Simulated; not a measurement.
# KRb2FeF6: the g tensor from first principles

Wanted: g, the zero-field splitting and the hyperfine couplings of KRb2FeF6.

Main program and level: unnamed code; DFT, PBE+U, plane-wave PAW, PAW set soft_2, collinear spin, scalar-relativistic.

### Step 1. The starting structure

The structure is cubic, space group Fm-3m (No. 225). The conventional cell has a = 8.869 Å, b = 8.869 Å, c = 8.869 Å, α = 90.00°, β = 90.00°, γ = 90.00°. Nearest to Rb lie 12 F at 3.15 Å. Fe has 6 F at 1.91 Å nearest. Nearest to K lie 6 F at 2.52 Å. Nearest to F lie 1 Fe at 1.91 Å and 1 K at 2.52 Å and 4 Rb at 3.15 Å. Farther neighbours and most contacts between anions are not listed.

The structure is an entry of the Crystallography Open Database.

The primitive cell that is run holds one Fe ion, whose images are parallel to it.

### Step 2. The main run

One collinear run gives the spin density, also at the nuclei; a second pass then couples the two spin channels by spin-orbit coupling for several directions of the moment, which gives orbital moments and direction energies. U = 4 eV on Fe is meant to offset the tendency of semilocal functionals to spread the spin.

Input file input.yaml:

```yaml
crystal:
  lattice:
    - [0.0, 4.4345, 4.4345]
    - [4.4345, 0.0, 4.4345]
    - [4.4345, 4.4345, 0.0]
  atoms:
    - { symbol: Rb, position: [0.75, 0.75, 0.75] }
    - { symbol: Rb, position: [0.25, 0.25, 0.25] }
    - { symbol: Fe, position: [0.0, 0.0, 0.0], spin: 5.0 }
    - { symbol: K, position: [0.5, 0.5, 0.5] }
    - { symbol: F, position: [0.7843, 0.7843, 0.2157] }
    - { symbol: F, position: [0.2157, 0.2157, 0.7843] }
    - { symbol: F, position: [0.7843, 0.2157, 0.7843] }
    - { symbol: F, position: [0.2157, 0.7843, 0.7843] }
    - { symbol: F, position: [0.2157, 0.7843, 0.2157] }
    - { symbol: F, position: [0.7843, 0.2157, 0.2157] }
magnetization:
  spin_polarized: true
kpoints:
  mp_grid: { grid: [4, 4, 4] }
scf:
  lower_state_search: "off"
  occupations: { method: fermi_dirac, width: 0.01 }
hamiltonian:
  xc: pbe
  hubbard: [{ species: Fe, l: d, u_eff: 4 }]
output:
  efg:
    contact_densities: true
    quadrupole_moments_barn: { Rb: 0.1335, K: 0.0603 }
  forces: true
  eigenstates:
    nscf_kmesh: { grid: [4, 4, 4] }
    top_band: c83
    magnetocrystalline_anisotropy:
      directions:
# [... lines on directions and stored grids left out ...]
```

Run with:

```sh
$ dft run input.yaml --threads 2 --pin off --max-ram 5120MiB --backend cpu --events-out ev --progress --plain --runs-dir out
```

Numbers of over 12 decimals in the logs are rounded to 6 here.

Output:

```text
[...]
Rb: output.efg is read without spin–orbit coupling, which moves field gradients at and beside such atoms by some per cent and up to a factor of two; PAW files take it under magnetization.noncollinear and magnetization.spin_orbit
Engine: dft, aarch64-unknown-linux-gnu
Pseudopotentials: kind: paw
Pseudopotential: Rb, paw, valence charge 9, recommended cutoff 420 eV (normal), Rb.paw
Pseudopotential: Fe, paw, valence charge 16, recommended cutoff 420 eV (normal), Fe.paw
Pseudopotential: K, paw, valence charge 9, recommended cutoff 420 eV (normal), K.paw
Pseudopotential: F, paw, valence charge 7, recommended cutoff 420 eV (normal), F.paw
Functional definition: PBE
  parameter kappa = 0.804
  parameter beta = 0.066725
  exchange = pbe_x(kappa = kappa, mu = beta*pi^2/3)
  correlation = pbe_c(beta = beta)
Crystal: 10 atoms, lattice volume = 174.407 Å³
Basis set: ecut = 420 eV, 3479 PW (Γ), exchange–correlation on 90×90×90 points (8 copies of the dense FFT grid, shifted against one another)
Bands: 55, of which v1, the nominal top of the filled ones, is band 43 counted from 1 (42 counted from 0)
Symmetry: 48 space group operations
Space group: Fm-3m (ITA 225), of the structure as read, at distance tolerance 5.6e-5 Å
Magnetic group: BNS 225.116 (UNI 1618), of the structure as read, at distance tolerance 5.6e-5 Å
k-points: 8 of 64
Non-local potential: Rb, projectors of the file, l = 0: 3, l = 1: 2, l = 2: 2
Non-local potential: Fe, projectors of the file, l = 0: 3, l = 1: 2, l = 2: 3, l = 3: 1
Non-local potential: K, projectors of the file, l = 0: 3, l = 1: 2, l = 2: 2
Non-local potential: F, projectors of the file, l = 0: 2, l = 1: 2, l = 2: 1
PAW form: soft (Blöchl's): semilocal exchange-correlation on the pseudo side does not see the compensation charge
PAW one-centre angular grid: Rb, 110 points (default); XC on 64 Gauss nodes
PAW one-centre angular grid: Fe, 590 points (default); XC on 64 Gauss nodes
PAW one-centre angular grid: K, 110 points (default); XC on 64 Gauss nodes
PAW one-centre angular grid: F, 110 points (default); XC on 64 Gauss nodes
Initial density: superposition of atomic densities (chi_scale 0.1, normalization cell, long waves kept (reshape's long-wave potential 0.02 eV rms))
Starting moments: Σ|m| = 5 μB on 1 of 10 sites
Initial wavefunctions: pseudopotential atomic-orbital guess
Functional: x = pbe(κ = 0.804, μ = 0.219515), c = pbe(β = 0.066725)
SCF iter   1: F=—  HF=-17422.104862 eV  |F-HF|=—  |Δ(HF+E_count)|=         —  Δρ=1.41e-1 (↑6.80e-2 ↓1.41e-1)  dr2=6.22e1  dr2_m=3.26e0  M=4.731 μB ∫|m|=4.731 μB  β_m=0.30  ethr=3.10e-3  ⟨swp⟩=8.1  Hψ=3901  notcnv=0  defer=6
preconditioner: auto → Kerker (q_TF=auto, 2.420 Å⁻¹)  [metal: Δε(μ)=0.009 eV  Ē_g=13.483 eV  σ=0.010 eV  W_gap=0.22  n_scr=50 (ndim 8)  ℏωp=23.7 eV  f_vac=0.005  D(μ)=8.49/eV (n_scr^D=64)]
spin=Collinear: Kerker preconditioning applied to the charge; magnetization (m = ρ↑ − ρ↓) channel mixes plain (no charge-response kernel on spin).
SCF iter   2: F=—  HF=-17413.397585 eV  |F-HF|=—  |Δ(HF+E_count)|=    8.71e0  Δρ=3.05e-2 (↑2.27e-2 ↓3.05e-2)  dr2=7.53e0  dr2_m=2.30e-1  M=5.000 μB ∫|m|=5.002 μB  β_m=1.00  ethr=3.10e-3  ⟨swp⟩=4.0  Hψ=2265  notcnv=0  defer=60
preconditioner: auto → Resta (q_TF=auto, 2.420 Å⁻¹)  ε∞=3.6  [insulator: Δε(μ)=3.138 eV  Ē_g=14.556 eV  σ=0.010 eV  W_gap=1.00  n_scr=50 (ndim 8)  ℏωp=23.7 eV  f_vac=0.010  D(μ)=0.00/eV (n_scr^D=0)  ε∞_Penn≈3.6]
spin=Collinear: Resta preconditioning applied to the charge; magnetization (m = ρ↑ − ρ↓) channel mixes plain (no charge-response kernel on spin).
SCF iter   3: F=—  HF=-17412.030336 eV  |F-HF|=—  |Δ(HF+E_count)|=    1.37e0  Δρ=1.51e-2 (↑1.48e-2 ↓1.51e-2)  dr2=3.46e0  dr2_m=2.49e-3  M=5.000 μB ∫|m|=5.018 μB  β_m=1.00  ethr=3.10e-3  ⟨swp⟩=3.1  Hψ=1706  notcnv=0  defer=88
SCF iter   4: F=—  HF=-17411.108338 eV  |F-HF|=—  |Δ(HF+E_count)|=   9.22e-1  Δρ=7.77e-3 (↑7.77e-3 ↓7.37e-3)  dr2=3.92e-1  dr2_m=5.90e-3  M=5.000 μB ∫|m|=5.021 μB  β_m=0.30  ethr=3.10e-3  ⟨swp⟩=4.2  Hψ=1743  notcnv=0  defer=88
SCF iter   5: F=—  HF=-17411.075437 eV  |F-HF|=—  |Δ(HF+E_count)|=   3.29e-2  Δρ=4.59e-3 (↑4.59e-3 ↓4.01e-3)  dr2=8.08e-2  dr2_m=1.44e-3  M=5.000 μB ∫|m|=5.023 μB  β_m=1.00  ethr=4.62e-4  ⟨swp⟩=3.6  Hψ=1780  notcnv=0  defer=90
SCF iter   6: F=—  HF=-17411.117293 eV  |F-HF|=—  |Δ(HF+E_count)|=   4.19e-2  Δρ=2.09e-3 (↑2.09e-3 ↓2.00e-3)  dr2=1.74e-2  dr2_m=1.52e-4  M=5.000 μB ∫|m|=5.026 μB  β_m=0.30  ethr=9.50e-5  ⟨swp⟩=2.6  Hψ=1592  notcnv=0  defer=91
SCF iter   7: F=—  HF=-17411.137009 eV  |F-HF|=—  |Δ(HF+E_count)|=   1.97e-2  Δρ=1.26e-3 (↑6.28e-4 ↓1.26e-3)  dr2=3.33e-3  dr2_m=3.74e-4  M=5.000 μB ∫|m|=5.026 μB  β_m=0.30  ethr=2.05e-5  ⟨swp⟩=3.3  Hψ=1685  notcnv=0  defer=91
Mixer restart at iter 7: flushing history
spin-set hold released at iteration 7 (site moments contracting): the magnetisation degrees of freedom join the quasi-Newton model from the next iteration; the mixer history was flushed
SCF iter   8: F=—  HF=-17411.144666 eV  |F-HF|=—  |Δ(HF+E_count)|=   7.66e-3  Δρ=5.66e-4 (↑3.86e-4 ↓5.66e-4)  dr2=5.82e-4  dr2_m=1.28e-4  M=5.000 μB ∫|m|=5.027 μB  β_m=0.58  ethr=3.92e-6  ⟨swp⟩=2.5  Hψ=1354  notcnv=0  defer=91
SCF iter   9: F=—  HF=-17411.153267 eV  |F-HF|=—  |Δ(HF+E_count)|=   8.60e-3  Δρ=6.38e-4 (↑3.73e-4 ↓6.38e-4)  dr2=1.06e-3  dr2_m=5.71e-5  M=5.000 μB ∫|m|=5.028 μB  β_m=0.52  ethr=6.84e-7  ⟨swp⟩=2.4  Hψ=1593  notcnv=0  defer=91
SCF iter  10: F=—  HF=-17411.153293 eV  |F-HF|=—  |Δ(HF+E_count)|=   2.60e-5  Δρ=8.90e-5 (↑5.92e-5 ↓8.90e-5)  dr2=1.09e-5  dr2_m=5.40e-6  M=5.000 μB ∫|m|=5.028 μB  β_m=0.76  ethr=6.84e-7  ⟨swp⟩=2.2  Hψ=1560  notcnv=0  defer=91
SCF iter  11: F=—  HF=-17411.153462 eV  |F-HF|=—  |Δ(HF+E_count)|=   1.69e-4  Δρ=1.95e-5 (↑1.16e-5 ↓1.95e-5)  dr2=8.37e-7  dr2_m=1.82e-7  M=5.000 μB ∫|m|=5.028 μB  β_m=0.88  ethr=1.29e-8  ⟨swp⟩=2.0  Hψ=1375  notcnv=0  defer=91
iter 12 met the thresholds in force, and the SCF goes on: an eigenvalue changes by 0.95 meV, over its tolerance of 0.50 meV (output.eigenvalues, Limitations)
SCF iter  12: F=-17411.153465 eV  HF=-17411.153465 eV  |F-HF|=1.24e-7  |Δ(HF+E_count)|=   2.65e-6  Δρ=4.98e-6 (↑2.74e-6 ↓4.98e-6)  dr2=9.49e-8  dr2_m=7.06e-9  M=5.000 μB ∫|m|=5.028 μB  β_m=0.94  ethr=1.18e-10  ⟨swp⟩=15.4  Hψ=7284  notcnv=0
iter 13 met the thresholds in force, and the SCF goes on: an eigenvalue changes by 0.33 meV, over its tolerance of 0.07 meV (output.eigenvalues, Limitations)
SCF iter  13: F=-17411.153465 eV  HF=-17411.153465 eV  |F-HF|=5.84e-9  |Δ(HF+E_count)|=   1.63e-7  Δρ=2.00e-6 (↑2.00e-6 ↓1.71e-6)  dr2=1.67e-8  dr2_m=3.09e-10  M=5.000 μB ∫|m|=5.028 μB  β_m=1.00  ethr=1.12e-10  ⟨swp⟩=6.9  Hψ=5336  notcnv=0
Mixer restart at iter 13: flushing history
SCF iter  14: F=-17411.153465 eV  HF=-17411.153465 eV  |F-HF|=3.60e-8  |Δ(HF+E_count)|=   1.68e-8  Δρ=3.19e-6 (↑3.19e-6 ↓2.78e-6)  dr2=3.72e-8  dr2_m=2.00e-10  M=5.000 μB ∫|m|=5.028 μB  ethr=1.97e-11  ⟨swp⟩=6.1  Hψ=5022  notcnv=0
SCF 1 converged in 14 iterations: F = -17411.153465 eV  dr2 = 3.72e-8
  greatest PAW one-centre occupation: 1.002 electrons in one spin orbital (limit 2), on the Fe atom at site 2 (counted from 0), in its partial waves of l = 1
NSCF: frozen V_eff on 8 k-points
Magnetocrystalline anisotropy: 0 of 8 k-points coupled
Magnetocrystalline anisotropy: 8 of 8 k-points coupled
WARN: output.eigenstates.magnetocrystalline_anisotropy: its error can be most of it. The directions' energies differ by 2.98e-6 eV, and taking the induced magnetisation to first order in the spin–orbit coupling leaves an estimated error of 1.63e-6 eV. Compare self-consistent runs with magnetization.spin_orbit
SCF converged after 14 iterations
an eigenvalue changed by more than its tolerance at an iteration that met the thresholds in force, so the SCF went on 2 times, its first undamped step at iteration 13: the last check found none over its tolerance
Magnetization: 5.0000 μB (45.0000 up, 40.0000 down)
Absolute magnetization: 5.0283 μB (∫|ρ↑−ρ↓|, with the PAW one-centre terms)
Spin contamination: 0.0025 ħ² per cell (⟨S²⟩ above its minimum at these occupations)
Per-site moments (μB) at R_I (Å): [(0.000728669, 1.299535), (0.000728669, 1.299535), (3.991705, 0.78913036125), (0.00710122, 1.04010088875), (0.091978, 0.78913036125), (0.091978, 0.78913036125), (0.091978, 0.78913036125), (0.091978, 0.78913036125), (0.091978, 0.78913036125), (0.091978, 0.78913036125)]
Free energy (F): -17411.153465 eV
Harris-Foulkes:  -17411.153465 eV  (|F-HF|=3.60e-8)
Internal energy: -17411.153465 eV  (E = F + TS)
E sigma→0 (E₀):  -17411.153465 eV
Fermi energy:    4.899457 eV
[...]
--- Forces (eV/Å), atoms counted from 1 ---
  atom   1  Rb     0.00000000     0.00000000     0.00000000
  atom   2  Rb     0.00000000    -0.00000000    -0.00000000
  atom   3  Fe     0.00000000    -0.00000000     0.00000000
  atom   4  K      0.00000000     0.00000000     0.00000000
  atom   5  F     -0.00000000    -0.00000000    -0.86044120
  atom   6  F      0.00000000    -0.00000000     0.86044120
  atom   7  F      0.00000000    -0.86044120     0.00000000
  atom   8  F     -0.86044120    -0.00000000    -0.00000000
  atom   9  F     -0.00000000     0.86044120     0.00000000
  atom  10  F      0.86044120     0.00000000    -0.00000000
  max |Σ_I F_I| component: 6.66e-16 eV/Å
--- PAW observables at the nuclei: V_zz in 10²¹ V/m², potentials from the cell's mean, atoms counted from 1 ---
[...]
atom   3  Fe V_zz =    +0.000000   η = 0.0000   by run symmetry: forbidden
            electrostatic potential = -3197.510846 V   contact ρ = 100570.009212 e/Å³   contact ρ_s (e/Å³): all electrons -4.651218, valence +6.085814
[...]
atom   6  F  V_zz =    +5.243283   η = 0.0000   by run symmetry: allowed
            electrostatic potential = -736.940580 V   contact ρ = 3127.158607 e/Å³   contact ρ_s (e/Å³): all electrons +0.527116, valence +0.714472
  atom   7  F  V_zz =    +5.243283   η = 0.0000   by run symmetry: allowed
            electrostatic potential = -736.940580 V   contact ρ = 3127.158607 e/Å³   contact ρ_s (e/Å³): all electrons +0.527116, valence +0.714472
  atom   8  F  V_zz =    +5.243283   η = 0.0000   by run symmetry: allowed
            electrostatic potential = -736.940580 V   contact ρ = 3127.158607 e/Å³   contact ρ_s (e/Å³): all electrons +0.527116, valence +0.714472
  atom   9  F  V_zz =    +5.243283   η = 0.0000   by run symmetry: allowed
            electrostatic potential = -736.940580 V   contact ρ = 3127.158607 e/Å³   contact ρ_s (e/Å³): all electrons +0.527116, valence +0.714472
  atom  10  F  V_zz =    +5.243283   η = 0.0000   by run symmetry: allowed
            electrostatic potential = -736.940580 V   contact ρ = 3127.158607 e/Å³   contact ρ_s (e/Å³): all electrons +0.527116, valence +0.714472
--- Band table (eV; the first three rows and the last of 16) ---
[...]
Occupation matrices written to <dir>
```

It took 2.3 min on 2 threads of Arm Neoverse N1, shared host; peak memory 0.71 GiB.

The cell carries 5.00 μB, S = 5/2 on each ion. Fe (atom 3) has 6 F at 1.91 Å round it and 3.99 μB in its sphere.

From the anisotropy table, summed over the spheres:

| direction | energy (meV) | orbital moment (μB) | on atom 3 (μB) |
| --- | --- | --- | --- |
| [1 0 0] | 0.0000 | 0.0150 | 0.0113 |
| [0 1 0] | 0.0000 | 0.0150 | 0.0113 |
| [0 0 1] | 0.0000 | 0.0150 | 0.0113 |
| [1 1 0] | -0.0022 | 0.0150 | 0.0113 |
| [1 0 1] | -0.0022 | 0.0150 | 0.0113 |
| [0 1 1] | -0.0022 | 0.0150 | 0.0113 |
| [1 1 1] | -0.0030 | 0.0150 | 0.0113 |

With g(n) = 2.0023 + L(n)/S, L and S summed over the cell's ions (S = 5/2), fitted to a symmetric tensor and averaged over the point group, the principal values are:

g = 2.0083, isotropic.

The direction energies per ion, fitted to a tensor and divided by S(S − 1/2), give D = 0.

Isotropic hyperfine couplings from the spin density at the nuclei:

| atom | nucleus | atoms with this value | A_iso (MHz) |
| --- | --- | --- | --- |
| 5 | ¹⁹F | 6 | 65.7 |
| 3 | ⁵⁷Fe | 1 | -19.9 |
| 4 | ³⁹K | 1 | 1.4 |
| 1 | ⁸⁷Rb | 2 | 1.0 |

The ion's own value rests on core polarisation and comes out too small in this program at this level.

### Step 3. Cost against result

No level is known beforehand to be right for these quantities, so the functional, U and numerical settings are varied. All functionals run on PAW datasets made for PBE.

Times are on 2 threads of Arm Neoverse N1, shared host.

| run | mesh | time | moment (μB) | g₁ | g₂ | g₃ | D (MHz) | A_iso ⁵⁷Fe (MHz) | A_iso ¹⁹F (MHz) |
| --- | --- | --- | --- | --- | --- | --- | --- | --- | --- |
| PBE+U Fe 4 eV | 4×4×4 | 2.3 min | 5.00 | 2.0083 | 2.0083 | 2.0083 | 0 | -19.9 | 65.7 |
| PBE | 4×4×4 | 2.2 min | 5.00 | 2.0093 | 2.0093 | 2.0093 | 0 | -20.1 | 72.7 |
| PBE+U Fe 2 eV | 4×4×4 | 2.3 min | 5.00 | 2.0088 | 2.0088 | 2.0088 | 0 | -20.0 | 69.1 |
| PBE+U Fe 4 eV, cutoff 350 eV | 4×4×4 | 2.1 min | 5.00 | 2.0083 | 2.0083 | 2.0083 | 0 | -19.9 | 65.5 |
| PBEsol+U Fe 4 eV | 4×4×4 | 2.2 min | 5.00 | 2.0083 | 2.0083 | 2.0083 | 0 | -20.7 | 62.3 |

### Step 4. What came out

```
spin                : S = 5/2 on Fe (as for Fe³⁺ high-spin d⁵), 6 F at 1.91 Å
g                   : 2.0083 (isotropic)
D                   : 0
A_iso on F, atom 5  : 65.7 MHz (¹⁹F)
A_iso on Fe, atom 3 : -19.9 MHz (⁵⁷Fe)
A_iso on K, atom 4  : 1.4 MHz (³⁹K)
A_iso on Rb, atom 1 : 1.0 MHz (⁸⁷Rb)
```

**Reading.** As a paramagnet of local spins, KRb2FeF6 has S = 5/2 on each ion and g = 2.0083 (isotropic), with D = 0 by symmetry (PBE+U Fe 4 eV); the run puts the contact coupling on Fe at -20 MHz. The shift from the free-electron value is small, as for a half-filled shell without orbital momentum. The mean g shift is +0.007 at U = 0 eV, +0.007 at U = 2 eV and +0.006 at U = 4 eV. The run with cutoff 350 eV moves g by less than 0.0001. Over the levels the principal g values move by up to 0.0010. Forces of up to 0.9 eV/Å remain on the given positions, so the site's shape, and with it g and the couplings, may be off. Orbital moments are counted in the atomic spheres alone. The contact coupling of a d ion comes from core polarisation, which the runs underestimate, at times by more than half, by the functional and perhaps by the program's treatment of the core; the orbital part of the hyperfine coupling isn't included. The parallel pattern is a device, not a claim about the crystal's order. In it the couplings also hold the fields sent by neighbouring ions, which cancel in part in other patterns, so they aren't those of a dilute ion.

[Logs are printed without paths, hosts, clocks, repeated set-up lines and the standing remarks that a program may print on its own settings, such as how far it seeks lower states.]

[Hosts, paths, dates, database ids (printed as entryN), source tags and the programs' standing remarks are cut or masked in the printed files.]

[A later check with an all-electron program, on Mn²⁺ in one crystal, gave about the same coupling, so for Mn the shortfall against experiment is probably not the program's treatment of the core; other ions were not checked so.]
